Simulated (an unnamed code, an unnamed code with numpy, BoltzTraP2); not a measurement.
# ZnCdS2: Seebeck coefficient, 600 K against p-type doping, fitted and tested on a withheld row

System: ZnCdS2, 1 Zn, 1 Cd and 2 S in the cell, space group P-4m2. Cell as run: a = 3.928, b = 3.928, c = 5.654 Å, angles 90.0, 90.0, 90.0°, 4 atoms. From the study “ZnCdS2: band edges, effective masses and transport”.

Method: DFT PBEsol, scalar-relativistic, plane waves, PAW (unnamed code). Settings shared by all rows: cutoff 420 eV. Semilocal functionals usually give gaps that are too small, and light masses that are too light along with them. Spin–orbit coupling is left out, which can shift and split bands of the heavier elements.

Boltzmann transport in rigid bands with a constant relaxation time, without phonon drag. Mean of the diagonal.

The table, with one value held back:

```
p-type doping (cm⁻³)  Seebeck coefficient, 600 K (μV/K)
            1.000e17                              855.8
            1.000e18                              657.4
            3.000e18                              563.0
            1.000e19                              459.9
            3.000e19                              367.2
            1.000e20                                  ?
            3.000e20                              191.3
            1.000e21                              122.5
```

**Question.** What Seebeck coefficient, 600 K should the row at p-type doping = 1.000e20 cm⁻³ hold? Fit a suitable law to the other rows.

**Law.** For a non-degenerate semiconductor the Seebeck coefficient moves by (k/e) ln 10 = 198 μV/K for each decade of carriers, a straight line in log10 n. Only rows with |S| over 200 μV/K (a picked bound, near the onset of degeneracy) and past any maximum of |S| are used. In symbols, S = c0 + c1 log10 n, with Seebeck coefficient, 600 K in μV/K.

**Fit.** Least squares on 5 rows: the means are 18.3908 for log10 n and 580.66 for the value; the sums about the means are Sxx = 3.64543 and Sxy = -719.604. So c1 = Sxy/Sxx = -197.399 and c0 = 580.66 − c1 × 18.3908 = 4210.98.

```csv
p-type doping (cm⁻³),log10 n,computed,fit,computed − fit
1.000e17,17,855.8,855.20,0.60
1.000e18,18,657.4,657.80,-0.40
3.000e18,18.477,563.0,563.64,-0.64
1.000e19,19,459.9,460.40,-0.50
3.000e19,19.477,367.2,366.24,0.96
```

The slope is -197 μV/K a decade, 99 % of the non-degenerate 198.

**Prediction.** At p-type doping = 1.000e20 cm⁻³, log10 n = 20, so the law predicts 263.00 μV/K. The computed value is 270.0 μV/K, 7.00 above the prediction (2.7 % of it). The row lies beyond the fitted rows, so this is an extrapolation. The miss is 11 times the rms residual of the fit, 0.65.

Measured cost of this study's runs, whether or not they are used above (unnamed code, PBEsol, ZnCdS2, 4 atoms, cutoff 420 eV), all on 2 threads of Arm Neoverse V2, shared host:

| run | k-mesh | dense mesh | runs | wall time |
| --- | --- | --- | --- | --- |
| SCF | 4×4×4 | – | 1 | 2.1 s |
| cell relaxation | 8×8×6 | – | 2 | 25 to 31 s each |
| SCF, dense-mesh levels and bands, from a saved state | 8×8×6 | 14×14×10 | 1 | 35 s |
| SCF and states at listed k-points, from a saved state | 8×8×6 | – | 1 | 19 s |

[Launcher and loader lines and one remark on files are left out of these logs.]

[Logs are printed without paths, hosts, clocks, repeated set-up lines and the standing remarks that a program may print on its own settings, such as how far it seeks lower states.]

[Hosts, paths, dates, database ids (printed as entryN), source tags and the programs' standing remarks are cut or masked in the printed files.]
